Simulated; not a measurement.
# Cu_i (void) (0) in a 72-atom cell of AlN (P6_3mc), part 2 of 2

Aim: the structure, spin and electronic states of Cu_i (void) in AlN (P6_3mc) with charge 0. The model is a cell of 72 host atoms with 1 Cu put in.

Plane-wave PAW DFT, r2SCAN; relaxation and single points of a defect supercell.

So far: The structure; Relaxation, r2SCAN.

## Step 3: Single point on the relaxed structure

Level of this step: plane-wave PAW DFT, r2SCAN; single point of a neutral defect supercell on the structure relaxed with r2SCAN; PAW set soft_1.

The relaxed structure is kept and the sampling changed to a 2×2×2 shifted mesh. This run also reports how far each state near the gap is spread, and the spin density at the nuclei.

The sampling is now a 2×2×2 shifted mesh.

File q0_M1.point/input.yaml:

```yaml
crystal:
  checkpoint: "../q0_M1.relax.run"
  host: checkpoint
basis:
  ecutwfc: 500
  xc_grid: 2
hamiltonian:
  xc: r2scan
  pseudopotentials: { kind: paw, paw: { folder: soft_1 } }
kpoints:
  mp_grid: { grid: [2, 2, 2], shift: [0.5, 0.5, 0.5] }
magnetization:
  spin_polarized: true
  initial_magnetization: 1
  spin_locking: { lock_magnetization: hard }
scf:
  occupations: { method: fermi_dirac, width: 0.01 }
  max_iter: 60
output:
  forces: true
  eigenvalues: true
  charged_corrections:
    epsilon: [4.49, 4.49, 4.72]
    static_epsilon: [8.15, 8.15, 9.65]
    defect_position: [0.666667, 0.666667, 0.345]
  eigenstates: { localisation: true }
  populations: true
  efg: {}
  band_densities: [{ bands: [v1, v1] }, { bands: [c1, c1] }]
  write_density: true
  write_potential: true
  volumetric_format: npy
checkpoint:
  read: "../q0_M1.relax.run"
  write: "../q0_M1.point.run"
  compress: false
  write_wavefunctions: false
  write_every: 100000
```

Started as:

```
dft run input.yaml --threads 4 --pin off --max-ram 7536MiB --backend cpu --events-out ev --progress --plain --runs-dir out
```

Numbers of over 12 decimals in the logs are rounded to 6 here.

The program printed:

```text
[...]
crystal.checkpoint: the structure is that of <dir>, a `relax` run, at its step 8: its result, under r2scan at a charge of 0 e; 73 atoms read, 0 with a starting moment; crystal.structure_sha256 for this input is
[...]
Crystal: 73 atoms, lattice volume = 748.907 Å³
Basis set: ecut = 500 eV, 18913 PW (Γ), exchange–correlation on 144×144×150 points (8 copies of the dense FFT grid, shifted against one another)
Bands: 227, of which v1, the nominal top of the filled ones, is band 154 counted from 1 (153 counted from 0)
Symmetry: 1 space group operations
[...]
k-points: 4 of 8 (time reversal used)
[...]
Stability of the state it starts from, as read at its close in the collinear treatment: not read, because the mixer in use, unlike msr1, does not test its closes by its own steps (another_mixer); its run was given moments
Starting moments: Σ|m| = 1 μB on 73 of 73 sites; this step starts from the density that it was given
[...]
SCF iter  10: F=-40049.350542 eV  HF=-40049.350542 eV  |F-HF|=5.46e-10  |Δ(HF+E_count)|=   4.17e-9  Δρ=5.18e-7 (↑5.18e-7 ↓4.94e-7)  dr2=4.95e-9  dr2_τ=3.55e-11  dr2_m=4.54e-11  M=1.000 μB ∫|m|=1.155 μB  ethr=9.20e-12  ⟨swp⟩=6.5  Hψ=7218  notcnv=0
SCF 1 converged in 10 iterations: F = -40049.350542 eV  dr2 = 4.95e-9
[...]
this state was not tested for a lower state beside it, because the mixer in use, unlike msr1, does not test its closes by its own steps (another_mixer; see scf.mixing.algorithm and scf.lower_state_search)
SCF converged after 10 iterations
Magnetization: 1.0000 μB (154.0000 up, 153.0000 down)
Absolute magnetization: 1.1883 μB (∫|ρ↑−ρ↓|, with the PAW one-centre terms)
[...]
Per-site moments (μB) at R_I (Å): [(8.543256816585608e-5, 0.776890), (2.4496384433194168e-5, 0.775073), (-4.982448720302446e-5, 0.774651), [... 70 left out ...]
Free energy (F): -40049.350542 eV
[...]
Internal energy: -40049.350542 eV  (E = F + TS)
E sigma→0 (E₀):  -40049.350542 eV
Fermi energy:    11.680804 (↑ 11.929967, ↓ 9.984247) eV
[...]
--- Forces (eV/Å), atoms counted from 1 ---
  atom   1  Al     0.03073261    -0.01856372    -0.02909219
  atom   2  Al    -0.03234957     0.01453289    -0.01775896
  [... 30 atoms left out ...]
  atom  33  Al     0.02720717    -0.02099356    -0.02958572
  [... 1 atom left out ...]
  atom  35  N      0.09098600    -0.00168931     0.03672673
  atom  36  N     -0.01274738     0.03971169     0.02942056
  [... 4 atoms left out ...]
  atom  41  Al     0.01309252    -0.00711045    -0.02098129
  [... 1 atom left out ...]
  atom  43  N      0.02117200    -0.00762371     0.03059890
  [... 16 atoms left out ...]
  atom  60  N     -0.04757353     0.01445129     0.00872145
  [... 4 atoms left out ...]
  atom  65  Al     0.02789430    -0.00718092    -0.02999640
  [... 1 atom left out ...]
  atom  67  N      0.04038244    -0.08972017     0.03276865
  atom  68  N     -0.03307704    -0.00331274     0.02412773
  [... 4 atoms left out ...]
  atom  73  Cu    -0.01104228     0.01086830    -0.03380060
  max |Σ_I F_I| component: 4.51e-2 eV/Å
--- PAW observables at the nuclei: V_zz in 10²¹ V/m², potentials from the cell's mean, atoms counted from 1 ---
  [... 64 lines on atoms farther from the defect left out ...]
  atom  33  Al V_zz =    +2.743843   η = 0.5862   by run symmetry: allowed
            electrostatic potential = -1230.940469 V   contact ρ = 10107.793589 e/Å³   contact ρ_s (e/Å³): all electrons +0.051826, valence +0.038530
  [... 2 lines on atoms farther from the defect left out ...]
  atom  35  N  V_zz =    +1.608087   η = 0.2151   by run symmetry: allowed
[...]
atom  36  N  V_zz =    -0.832800   η = 0.5688   by run symmetry: allowed
[...]
atom  41  Al V_zz =    +2.752675   η = 0.6221   by run symmetry: allowed
[...]
atom  43  N  V_zz =    +1.574249   η = 0.2349   by run symmetry: allowed
[...]
atom  60  N  V_zz =    -0.826545   η = 0.6158   by run symmetry: allowed
[...]
atom  65  Al V_zz =    +2.734664   η = 0.5847   by run symmetry: allowed
[...]
atom  67  N  V_zz =    +1.608006   η = 0.2152   by run symmetry: allowed
[...]
atom  68  N  V_zz =    -0.829640   η = 0.5722   by run symmetry: allowed
[...]
atom  73  Cu V_zz =    -0.742645   η = 0.1404   by run symmetry: allowed
[...]
--- Band table (eV; the first three rows and the last of 8) ---
[...]
[... further k-points left out ...]
--- Löwdin populations: 73 sites ---
  site symbol       q [e]    m [muB]
     0     Al      1.8604     0.0009
     1     Al      1.8588     0.0002
  [... 30 atoms left out ...]
    32     Al      2.0081     0.0897
  [... 1 atom left out ...]
    34      N      6.0372     0.0393
    35      N      6.0682     0.0678
  [... 4 atoms left out ...]
    40     Al      2.0085     0.0900
  [... 1 atom left out ...]
    42      N      6.0378     0.0388
  [... 16 atoms left out ...]
    59      N      6.0678     0.0690
  [... 4 atoms left out ...]
    64     Al      2.0079     0.0895
  [... 1 atom left out ...]
    66      N      6.0372     0.0392
    67      N      6.0681     0.0677
  [... 4 atoms left out ...]
    72     Cu     18.1783     0.1290
  spilling = 0.008538 (of n_electrons = 307.000000)
--- Band densities, each state counted as filled ---
  window                                       electrons  max residual (eV)  cut levels
  bands: [v1, v1]                    1.000000 + 1.000000             4.4e-4           0
  bands: [c1, c1]                    1.000000 + 1.000000             2.3e-4           0
```

The job ended after 3.8 min (4 threads of Arm Neoverse V1, shared host; peak memory 4.8 GiB).

Under r2SCAN at a 2×2×2 shifted mesh the largest force component on this structure is 0.09 eV/Å.

States next to the filling edge at the first k-point, on the run's own zero (eigenstates.tsv). The participation number counts the atoms that a state is spread over, of 73; bands count from 0.

```
spin  band  energy (eV)  occupation  participation  largest share on  share
down   147        6.861        1.00           40.4              Cu73   0.05
down   148        7.089        1.00            8.8              Cu73   0.29
down   149        7.143        1.00            7.7              Cu73   0.31
down   150        7.201        1.00           13.3              Cu73   0.21
down   151        7.572        1.00            3.6              Cu73   0.50
down   152        7.688        1.00            4.0              Cu73   0.47
down   153       12.304        0.00           11.5              Cu73   0.24
down   154       13.091        0.00           63.0              Al58   0.03
down   155       13.179        0.00           63.5              Al66   0.03
down   156       13.298        0.00           64.8              Cu73   0.03
down   157       13.398        0.00           62.3              Al34   0.03
  up   148        7.054        1.00            9.8              Cu73   0.27
  up   149        7.099        1.00            9.1              Cu73   0.28
  up   150        7.123        1.00           16.3              Cu73   0.19
  up   151        7.513        1.00            3.8              Cu73   0.49
  up   152        7.634        1.00            4.1              Cu73   0.46
  up   153       11.147        1.00            9.4              Cu73   0.27
  up   154       13.058        0.00           60.7              Al58   0.03
  up   155       13.152        0.00           62.1              Al66   0.03
  up   156       13.260        0.00           63.7               N35   0.03
  up   157       13.378        0.00           62.4              Al34   0.03
  up   158       13.424        0.00           67.2              Al50   0.03
```

Under r2SCAN at the first k-point of a 2×2×2 shifted mesh, the highest filled state is spin up, spread over 9 of 73 atoms, and the lowest empty one, 1.16 eV above it, is spin down, spread over 11 of 73 atoms.

Valence electrons by atom (Löwdin), nearest atoms first, with the excess over far atoms of the same element, which can also hold differences between inequivalent host sites (the log counts sites from 0):

```csv
atom,distance from the centre (Å),electrons,excess
Cu73,0.45,18.178,-
Al33,2.04,2.008,0.147
Al65,2.04,2.008,0.146
Al41,2.04,2.009,0.147
N35,2.13,6.037,-0.034
N67,2.13,6.037,-0.034
N43,2.13,6.038,-0.034
N60,2.49,6.068,-0.004
```

The largest moments in the atoms' spheres: N60 0.06, N36 0.05, N68 0.05, Cu73 0.03, N35 0.03, N67 0.03 μB.

Isotropic hyperfine couplings from the contact spin densities (Fermi contact term with core polarisation, no dipolar part), the largest:

| atom | isotope | distance from the centre (Å) | contact spin density (e/Å³) | A (MHz) |
| --- | --- | --- | --- | --- |
| Cu73 | 63Cu | 0.45 | 12.6 | 2217.3 |
| N60 | 14N | 2.49 | 0.668 | 32.0 |
| N68 | 14N | 2.49 | 0.657 | 31.5 |
| N36 | 14N | 2.49 | 0.657 | 31.4 |
| Al26 | 27Al | 3.94 | 0.108 | 18.7 |
| Al18 | 27Al | 3.94 | 0.108 | 18.6 |
| N35 | 14N | 2.13 | 0.385 | 18.4 |
| N67 | 14N | 2.13 | 0.384 | 18.4 |
| Al42 | 27Al | 3.94 | 0.105 | 18.1 |
| N43 | 14N | 2.13 | 0.377 | 18.1 |

Spin density in the ac plane at fractional y = 0.667, through the centre, with atoms of Cu within 0.45 Å of it.

Ten even steps from '0' (-0.09 e/Å³) to '9' (0.12 e/Å³), each cell a mean:
```
44444444444444444444444444
44444444444444444444444444
44444444444444444444444444
44444444444444444444444444
44444444444444444444444444
44444444444444444444444444
44444444444444444444444444
44444444444444444444444444
44444444444444444444444444
44444444444444444444444444
44444444444444444444444444
44444444444444444444444444
44444444444444444444444444
44444444444444442024444444
44444444444444453235544444
44444444444444675457644444
44444444444444699999754444
44444444444444579998644444
44444444444444456665444444
44444444444444444444444444
44444444444444444444444444
44444444444444444444444444
44444444444444444444444444
44444444444444444444444444
```
Columns run along a (9.3 Å), rows up along c (10.0 Å). Atoms in or near the plane, at fractional coordinates: Cu at (0.67, 0.39).

Electrostatic potential energy in the ac plane at fractional y = 0.667, through the centre, with atoms of Cu within 0.45 Å of it. With pseudopotentials it is smooth inside the atoms' cores, unlike the true potential.

Ten even steps from '_' (-2 eV) to '@' (12 eV), each cell a mean:
```
@@%%**--..::**%%@@@@%%++::..==##%%@@@@##==....++##%%
@@@@%%**++**%%@@@@@@@@##++==**%%@@@@@@%%##++++##%%@@
@@@@@@%%%%%%@@@@@@@@@@@@%%##%%@@@@@@@@@@%%%%%%%%@@@@
@@@@%%%%####%%@@@@@@@@%%####%%%%@@@@@@@@%%####%%@@@@
%%%%##++--==**%%%%%%%%**====++##%%%%%%##**====**##%%
%%%%**::__..++##%%%%##++....--**%%%%%%##==....==##%%
@@%%##--..--**%%@@@@%%++::..==##%%@@%%##++::::++##%%
@@@@%%**++**%%@@@@@@@@##**++**%%@@@@@@%%##++++##%%@@
@@@@@@%%%%%%@@@@@@@@@@%%%%%%%%@@@@@@@@@@%%%%%%%%@@@@
@@@@%%%%####%%@@@@@@%%%%####%%@@@@@@@@@@%%######%%@@
%%%%##++--==**%%%%%%##++====**##%%%%%%%%**====++##%%
%%##++::__..++##%%%%##==::::==**######**++::..==**%%
@@%%**--__::**%%@@@@%%**----++==..__..--++----++##@@
@@@@%%**++**%%@@@@@@@@%%****++__________==****##@@@@
@@@@@@%%%%%%@@@@@@@@@@@@%%%%++__________==##%%@@@@@@
@@@@%%%%####%%@@@@@@@@%%%%##**..________++##%%%%@@@@
@@%%##++====**%%%%@@%%##++==++++--::--++++====**%%%%
%%%%**--__::++##%%%%##++::__--**%%%%%%##==....==##%%
@@%%##==..--**%%@@@@%%++::..--**@@@@@@##==....==##@@
@@@@%%**++**%%@@@@@@@@##++==**%%@@@@@@%%**++++##@@@@
@@@@@@%%%%%%@@@@@@@@@@@@%%##%%@@@@@@@@@@%%%%%%%%@@@@
@@@@%%%%####%%@@@@@@@@%%%%%%%%@@@@@@@@@@%%%%%%%%@@@@
%%%%##++--==**%%%%%%%%**++==**##%%@@%%%%**++++**%%%%
%%%%**::__..++##%%%%##++....--**%%%%%%##==....==##%%
```
Columns run along a (9.3 Å; values clipped at the 3rd and 97th percentile), rows up along c (10.0 Å). Atoms in or near the plane, at fractional coordinates: Cu at (0.67, 0.39).

Valence density in the ac plane at fractional y = 0.667, through the centre, with atoms of Cu within 0.45 Å of it. It is the smooth field of the valence electrons, not physical close to the nuclei.

Ten steps, logarithmic in the rise over the least value, from '0' (0 e/Å³) to '9' (52 e/Å³), each cell a mean:
```
00011100000011100000111100
00011100000011100000111100
00001000000001000000011000
00000000000000000000000000
00000000000000000000000000
00001000000011000000011000
00011100000111100000111100
00011100000011100000111100
00001000000000000000000000
00000000000000000000000000
00000000000000000000000000
00001000000011000000011000
00011100000011112221111100
00011100000011125763111000
00001000000000127984100000
00000000000000015652100000
00000000000000011211000000
00001000000000000000000000
00011100000011100000011100
00011100000011100000011100
00001000000011000000011000
00000000000000000000000000
00000000000000000000000000
00001000000001000000000000
```
Columns run along a (9.3 Å), rows up along c (10.0 Å). Atoms in or near the plane, at fractional coordinates: Cu at (0.67, 0.39).

From the caveats of place-levels on the r2SCAN run of this state at a 2×2×2 shifted mesh, each cut to its opening words:

- charge 0 (1 μB): its displacements don't fall off away from the defect: farther atoms stand 0.018 Å off the host's places
- charge 0 (1 μB): flagged: stability check not made

## Step 4: Results

```yaml
charge: 0
total_moment: 1.00 μB, locked in the input
energy_gained_in_the_first_finished_relaxation_of_this_state_as_set_up: 4.36 eV, from the start as set up
largest_displacement_from_the_places_given_at_the_start: 0.45 Å
neighbours_of_cu73: N 1.95, N 1.95, N 1.95, Al 2.24, Al 2.25, Al 2.25, Al 2.30, Al 2.30, Al 2.30 Å
highest_filled_state_at_the_first_k_point: spin up, spread over 9 of 73 atoms
lowest_empty_state_at_the_first_k_point: 1.16 eV above it, spin down, spread over 11 of 73 atoms
largest_contact_hyperfine_coupling: 2217 MHz (63Cu, Cu73)
```

In words: At charge 0 the cell relaxes by 4.36 eV from its start (a figure that depends in part on that start) in its first finished relaxation; after the last one (r2SCAN) atoms stand up to 0.45 Å from the places given at the start; at the first k-point the highest filled state is spread over 9 of 73 atoms and the lowest empty one lies 1.16 eV above it. place-levels (r2SCAN) holds charge 0 at 1 μB, and puts (+1/0) at 4.31 eV above the valence top, with a gap of 4.88 eV. The energy fell by 4.358 eV from the randomly displaced start; against the sites as typed, Cu73 ends farthest off, by 0.45 Å, once the mean shift is taken out. Limits: r2SCAN makes the gap too small and tends to spread out bound carriers.

[Logs are printed without paths, hosts, clocks, repeated set-up lines and the standing remarks that a program may print on its own settings, such as how far it seeks lower states.]

[Hosts, paths, dates, database ids (printed as entryN), source tags and the programs' standing remarks are cut or masked in the printed files.]

[A defect's name tells the site on which it was built; relaxed atoms can leave that site.]

[For some hosts the program warned that the k-mesh of the response run may be too coarse for force constants and the static dielectric constant; such warnings are not shown here.]
